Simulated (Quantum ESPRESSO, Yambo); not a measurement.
# Quasiparticle gap of TePb (Fm-3m) in Yambo, part 3 of 3

Aim: the G0W0 gap of TePb (Fm-3m) on PBE, step by step.

Quantum ESPRESSO 7.5 and Yambo 5.3.0; PBE and many-body steps on it, plane waves. Known limits of the many-body steps: not at the basis limit; model gap, bands may invert with spin-orbit coupling; no spin-orbit coupling; coarse k mesh.

So far. Step 3 (Bands along the symmetry lines): The gap is 0.738 eV, as in the run before at this level. Step 4 (Empty states on the mesh, 4×4×4 mesh, 122 bands): On this mesh the gap is 0.738 eV.

## (6) Screening and self-energy, 4×4×4 mesh, 122 bands, screening to 149.7 eV

Now the one-shot GW correction: screening in the RPA, then the self-energy of the levels asked for.

This step: G0W0 on PBE, plane waves, norm-conserving pseudopotentials.

gw1.in reads:

```
HF_and_locXC
gw0
dyson
ppa
em1d
rim_cut
RandQpts= 1000000
RandGvec= 1 RL
EXXRLvcs= 88 Ry
VXCRLvcs= 352 Ry
Chimod= "HARTREE"
% BndsRnXp
 1 | 122 |
%
NGsBlkXp= 11 Ry
% LongDrXp
 1 | 1 | 1 |
%
% GbndRnge
 1 | 122 |
%
DysSolver= "n"
ExtendOut
PPAPntXp= 27.21138 eV
% QPkrange
 3 | 3 | 22 | 25 |
 1 | 1 | 22 | 25 |
%
```

On the command line:

```bash
OMP_NUM_THREADS=1 mpirun -n 8 yambo -F gw1.in -J gw1 -C gw1 > gw1.log
```

Log:

```text
 Yambo, version 5.3.0

 [02] CORE Variables Setup
 =========================

  [... cell, symmetries and grids as in the set-up ...]

  [02.05] Energies & Occupations
  ==============================

  [X] === General ===
  [X] Electronic Temperature                        :  0.000000  0.000000 [eV K]
  [X] Bosonic    Temperature                        :  0.000000  0.000000 [eV K]
  [X] Finite Temperature mode                       : no
  [X] El. density                                   :  0.68189E+24 [cm-3]
  [X] Fermi Level                                   :  10.58492 [eV]

  [X] === Gaps and Widths ===
  [X] Conduction Band Min                           :  0.737769 [eV]
  [X] Valence Band Max                              :  0.000000 [eV]
  [X] Filled Bands                                  :  23
  [X] Empty Bands                                   :   24  122
  [X] Direct Gap                                    :  0.737769 [eV]
  [X] Direct Gap localized at k                     :  3
  [X] Indirect Gap                                  :  0.737769 [eV]
  [X] Indirect Gap between kpts                     :  3  3
  [X] Last valence band width                       :  2.797112 [eV]
  [X] 1st conduction band width                     :  3.341498 [eV]

 [03] Transferred momenta grid and indexing
 ==========================================

 IBZ Q-points                                      :   8
 BZ  Q-points                                      :   64

 K/Q-points units:
 rlu = crystal or reduced units; cc = cartesian coordinates; iku = interal k-units

 Q [1]          [rlu]:  0.000000  0.000000  0.000000
 Q [2]          [rlu]:  0.12654E-17  0.12654E-17  0.25000
 Q [3]          [rlu]: -0.25308E-17 -0.25308E-17 -0.50000
 Q [4]          [rlu]:  0.72382E-17  0.25000      0.25000
 Q [5]          [rlu]:  0.11223E-16  0.25000      0.50000
 Q [6]          [rlu]: -0.25308E-17  0.25000     -0.25000
 Q [7]          [rlu]: -0.14476E-16 -0.50000     -0.50000
 Q [8]          [rlu]:  0.250000 -0.500000 -0.250000

 [04] Coloumb potential Random Integration (RIM)
 ===============================================

  [04.01] RIM initialization
  ==========================

  * Diagonal components only detected *

  8 x (sBL volume)        :  0.068110 [a.u.]
  sBZ random points       :  1000000
  Points outside the sBZ  :   7968281
  RL volume               :  0.544882 [a.u.]
  Integrated volume       :  0.547051 [a.u.]

  [04.02] RIM integrals
  =====================

  Gamma point sphere radius             :  0.074078 [a.u.]
  Points outside the sphere             :   800476
  [Int_sBZ(q=0) 1/q^2]*(Vol_sBZ)^(-1/3) =:  7.776341
                                 should be <:  7.795600

  Summary of Coulomb integrals for non-metallic bands |Q|[au] RIM/Bare

  Q [1] 0.100000E-4 0.997530 * Q [2] 0.222800 1.068455
  Q [4] 0.257267 1.068048 * Q [6] 0.363830 1.030576
  Q [5] 0.426629 1.023062 * Q [3] 0.445599 1.020719
  Q [7] 0.514534 1.016898 * Q [8] 0.575266 1.013869

 [05] Dipoles
 ============

  [05.01] Setup: observables and procedures
  =========================================

  [WARNING] [x,Vnl] slows the Dipoles computation. To neglect it rename the ns.kb_pp file

 [06] Dynamic Dielectric Matrix (PPA)
 ====================================

 [SLK-Inversion]  Pools        :  2
 [SLK-Inversion]  BLACS grid   :  2  2

 [WR./gw1//ndb.pp]---------------------------------------------------------------
  Brillouin Zone Q/K grids (IBZ/BZ)                :    8   64    8   64
  RL vectors                                       :   7631 [WF]
  Coulomb cutoff potential                         : none
  Electronic Temperature                           :  0.000000 [K]
  Bosonic    Temperature                           :  0.000000 [K]
  PPA    diel. fun.  energies                      : Perdew, Burke & Ernzerhof(X)+Perdew, Burke & Ernzerhof(C)
  wavefunctions                                    : Perdew, Burke & Ernzerhof(X)+Perdew, Burke & Ernzerhof(C)
  Global Gauge                                     : length
  X matrix size                                    :  307
  X band range                                     :    1  122
  X e/h energy range                               : -1.000000 -1.000000 [eV]
  X Time ordering                                  : R
  X Hxc Kernel                                     : HARTREE
  X Drude frequency                                :  0.000000  0.000000
  X poles                                          :  100.0000 [o/o]
  RL vectors in the sum                            :   7631
  [r,Vnl] included                                 : yes
  Field direction                                  :  0.577350E-5  0.577350E-5  0.577350E-5
  BZ energy Double Grid                            : no
  BZ energy DbGd points                            : 0
  BZ Q point size factor                           : -1.000000
  X Optical Averaged directions                    : none

 [07] Local Exchange-Correlation + Non-Local Fock
 ================================================

 [VXC] Plane waves :   50701
 [EXS] Plane waves :   6423

 QP @ state[ 1 ] K range:  1  1
 QP @ state[ 1 ] b range:  22  25
 QP @ state[ 2 ] K range:  3  3
 QP @ state[ 2 ] b range:  22  25

 [xc] Functional : Perdew, Burke & Ernzerhof(X)+Perdew, Burke & Ernzerhof(C)
 [xc] LIBXC used to calculate xc functional
  PP Number of Atomic Species                      :  2
  NLCC RL compoments                               :   50701
  PP Number of Atomic Species                      :  2
  NLCC RL compoments                               :   50701

 [xc] E_xc :  -36.33992 [Ha]
      E_xc :  -72.67984 [Ry]

  Local XC kind (lXC) : Perdew, Burke & Ernzerhof(X)+Perdew, Burke & Ernzerhof(C)
  Non-Local XC kind (nlXC) : Hartree-Fock

  Corrections @ K [1] :  [eV]
 <22|nlXC|22> = -14.28360 -0.57919E-17 <22|lXC|22> = -12.32322  0.18881E-15
 <23|nlXC|23> = -14.28358 -0.92836E-17 <23|lXC|23> = -12.32322  0.18881E-15
 <24|nlXC|24> = -7.103980 -0.42333E-17 <24|lXC|24> = -11.61031 -0.94291E-16
 <25|nlXC|25> = -7.103531  0.36220E-17 <25|lXC|25> = -11.61031 -0.47112E-16

  Corrections @ K [3] :  [eV]
 <22|nlXC|22> = -14.45691 -0.57209E-17 <22|lXC|22> = -12.69163  0.47197E-16
 <23|nlXC|23> = -13.78948 -0.49392E-17 <23|lXC|23> = -13.00956 -0.21241E-15
 <24|nlXC|24> = -7.211474  0.12784E-17 <24|lXC|24> = -10.33769  0.18882E-15
 <25|nlXC|25> = -7.562461 -0.37212E-17 <25|lXC|25> = -10.66489  0.11804E-15

 [08] Dyson equation: Newton solver
 ==================================

  [08.01] G0W0 (W PPA)
  ====================

  [  GW  ] Bands range     :    1  122
  [GW/PPA] G damping       :  0.100000 [eV]

  QP @ state[ 1 ] K range:  1  1
  QP @ state[ 1 ] b range:  22  25
  QP @ state[ 2 ] K range:  3  3
  QP @ state[ 2 ] b range:  22  25

   Sc/G bands                                       :    1  122
   Sc/G damping                                     :  0.100000 ev
   Sc bands terminator                              : no
   Sx RL components                                 :   6423

   QP @ state[ 1 ] K range                          :  1  1
   QP @ state[ 1 ] b range                          :  22  25
   QP @ state[ 2 ] K range                          :  3  3
   QP @ state[ 2 ] b range                          :  22  25
   GF energies kind                                 : Perdew, Burke & Ernzerhof(X)+Perdew, Burke & Ernzerhof(C)
   GF WF`s kind                                     : Perdew, Burke & Ernzerhof(X)+Perdew, Burke & Ernzerhof(C)
   Xs energies kind                                 : Perdew, Burke & Ernzerhof(X)+Perdew, Burke & Ernzerhof(C)
   Xs WF`s kind                                     : Perdew, Burke & Ernzerhof(X)+Perdew, Burke & Ernzerhof(C)

 [11] Game Over & Game summary
```

This step gave:

```
G0W0 gap on the points computed              : 0.8678 eV
starting gap on the mesh                     : 0.7378 eV
k of the valence top                         : 0, 0, -0.5
k of the conduction bottom                   : 0, 0, -0.5
least direct G0W0 gap on the computed points : 0.8678 eV
Z at the valence top                         : 0.7980
Z at the conduction bottom                   : 0.8069
```

The gap on the mesh goes from 0.74 eV to 0.87 eV, a correction of +0.13 eV.

Limits: finite bands, cutoff and mesh; model gap, bands may invert with spin-orbit coupling; no spin-orbit coupling; coarse k mesh. v1 is the top filled band, c1 the lowest empty one. The levels before and after the correction (eV, zero at the valence-band top of each column):

```csv
,conduction bottom,valence top
Kohn-Sham,0.74,0.00
G0W0,0.87,0.00
```

```csv
,level,energy (eV)
Kohn-Sham,(0 0 -0.5) v2,-0.888
Kohn-Sham,(0 0 -0.5) v1,0.000
Kohn-Sham,(0 0 -0.5) c1,0.738
Kohn-Sham,(0 0 -0.5) c2,1.276
G0W0,(0 0 -0.5) v2,-1.060
G0W0,(0 0 -0.5) v1,0.000
G0W0,(0 0 -0.5) c1,0.868
G0W0,(0 0 -0.5) c2,1.420
```

## (7) Where the time went

Times are wall times on the hardware named with each run, good to a factor of about two.

```csv
step,time,memory (GiB)
ground state,10 s,0.69
bands along the symmetry lines,7.4 s,0.6
empty states on the mesh,12 s,0.66
```

## (8) Summary of results

```
PBE gap              : 0.74 eV, direct
G0W0 gap on the mesh : 0.87 eV
GW settings          : 4×4×4 mesh, 122 bands, screening to 149.7 eV, Godby-Needs plasmon pole
known limits         : not at the basis limit; model gap, bands may invert with spin-orbit coupling; no spin-orbit coupling; coarse k mesh
```

**Reading.** G0W0 moves the gap on the mesh from 0.74 eV to 0.87 eV (+0.13 eV), with Z of 0.80 and 0.81 at the edges. Only 2 of the mesh's irreducible points were corrected, so a valley elsewhere could overtake. The dearest step here is «screening and self-energy». Against experiment, by G0W0@PBE: the direct gap of 0.87 eV lies +0.68 eV from the measured 0.19 eV (direct, 4 K, quoted 2017); the gap of 0.87 eV lies +0.50 eV from the measured 0.37 eV (transport, 2015); the direct gap of 0.87 eV lies +0.55 eV from the measured 0.32 eV (direct, 300 K, quoted 2017). An exciton line or allowed optical edge lies below the quasiparticle gap by the binding energy; a forbidden edge can push the onset above it. The calculation has static nuclei and no excitons; a measured gap holds zero-point and thermal motion, which in such lone-pair compounds can raise it as well as lower it. With atoms this heavy the missing spin-orbit coupling can matter too. Bands and cutoff are finite, so the gap is not at the basis limit. The miss can reach some tenths of an eV and take either sign; the mesh is an error of its own. In the G0W0 run levels were corrected at 2 k points alone, so a gap called «on the mesh» is the least over those, and an edge elsewhere would be missed. The 4×4×4 mesh is coarse for this cell, which bears on the long-range parts of exchange and screening. Where an edge is built on 6p states of lead, bismuth or thallium, scalar-relativistic gaps usually stand too wide, by a few tenths to over one eV. With atoms this heavy and so narrow a gap, spin-orbit coupling can invert the bands. These scalar-relativistic gaps are then model values, not to be set against experiment, and a spin-orbit change taken from DFT can't simply be added.

[Paths, hosts, dates, memory and timing lines, banners, echoed tables and standing remarks are left out of the program output.]

[Logs are printed without paths, hosts, clocks, repeated set-up lines and the standing remarks that a program may print on its own settings, such as how far it seeks lower states.]

[Runs of the session that timed out or met a known fault of the program may be left out.]

[Hosts, paths, dates, database ids (printed as entryN), source tags and the programs' standing remarks are cut or masked in the printed files.]
